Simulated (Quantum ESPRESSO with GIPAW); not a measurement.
# Working through the 33S shielding tensor of SnS2

A GIPAW calculation (PBEsol, plane-wave PAW, Quantum ESPRESSO with GIPAW in a patched development version; no macroscopic shape term) gives this shielding tensor, in ppm and Cartesian axes, for one S site of SnS2 (atom 5; bound to Sn3; site symmetry 3m):

```
   -281.28      -21.32      -21.32
    -21.32     -281.28      -21.32
    -21.32      -21.32     -281.28
```

The cell is the Fd-3m form of a database entry, atoms relaxed, static and at 0 K, with no spin-orbit coupling beside its heavy atoms.

**Task.** Find the isotropic shielding, the principal values, span and skew, and the reduced anisotropy and asymmetry.

1. The isotropic value is a third of the trace: (-281.28 − 281.28 − 281.28) / 3 = -281.3 ppm.

2. Line positions depend to first order on the symmetric part alone, (σ + σᵀ)/2, which here differs from the tensor by rounding at most. Less the isotropic value it is

```
      0.00      -21.32      -21.32
    -21.32        0.00      -21.32
    -21.32      -21.32        0.00
```

3. For this traceless matrix D, let p = tr(D²)/6 = 454.5 and q = det(D)/2 = -9691. With φ = arccos(q / p^(3/2)) / 3 = 60.00°, the eigenvalues are 2√p cos(φ + 120°·m): 21.3, 21.3 and -42.6. So σ11 = -323.9, σ22 = -260.0 and σ33 = -260.0 ppm.

4. Span Ω = σ33 − σ11 = 64.0 ppm. Skew κ = 3(σ_iso − σ22)/Ω = -1.00.

5. In the Haeberlen order, zz is the value farthest from σ_iso (-323.9), yy the nearest (-260.0). The reduced anisotropy is σ_zz − σ_iso = -42.6 ppm and η = (σ_yy − σ_xx)/(σ_zz − σ_iso) = 0.00. η = 0 and κ = ±1 follow from the axis through the site.

6. From the shielding alone, a static powder pattern of a rigid site is 64.0 ppm wide, with its peak 0.0 ppm from the most shielded edge; the quadrupolar coupling of this nucleus reshapes it and can swamp it.

Wall times in the study that this comes from, which may hold more runs than are used here (PBEsol, SnS2, 12 atoms), on shared hosts:

| program | run | k-mesh | cutoff | hardware | wall time |
| --- | --- | --- | --- | --- | --- |
| Quantum ESPRESSO's pw.x | SCF | 3×3×3 | 55 Ry | 4 MPI ranks of Intel Xeon Platinum 8488C (Sapphire Rapids) | 45 s |
| Quantum ESPRESSO's pw.x | relaxation of atoms | 6×6×6 | 50 Ry | 4 MPI ranks of Intel Xeon Platinum 8488C (Sapphire Rapids) | 4.8 min |
| Quantum ESPRESSO's pw.x | SCF | 7×7×7 | 55 Ry | 4 MPI ranks of Arm Neoverse V2 | 2.4 min |
| Quantum ESPRESSO's gipaw.x | NMR shieldings | 7×7×7 | 55 Ry | 4 MPI ranks of Arm Neoverse V2 | 50 min |

Each time is that of one step. Some steps read the files of earlier runs, which need not all be listed here.

[Banner, clock, file and message-heading lines were taken out of the pw.x and gipaw.x logs.]

[Logs are printed without paths, hosts, clocks, repeated set-up lines and the standing remarks that a program may print on its own settings, such as how far it seeks lower states.]

[Hosts, paths, dates, database ids (printed as entryN), source tags and the programs' standing remarks are cut or masked in the printed files.]

[This study's Quantum ESPRESSO runs used a patched development version (8.0dev).]
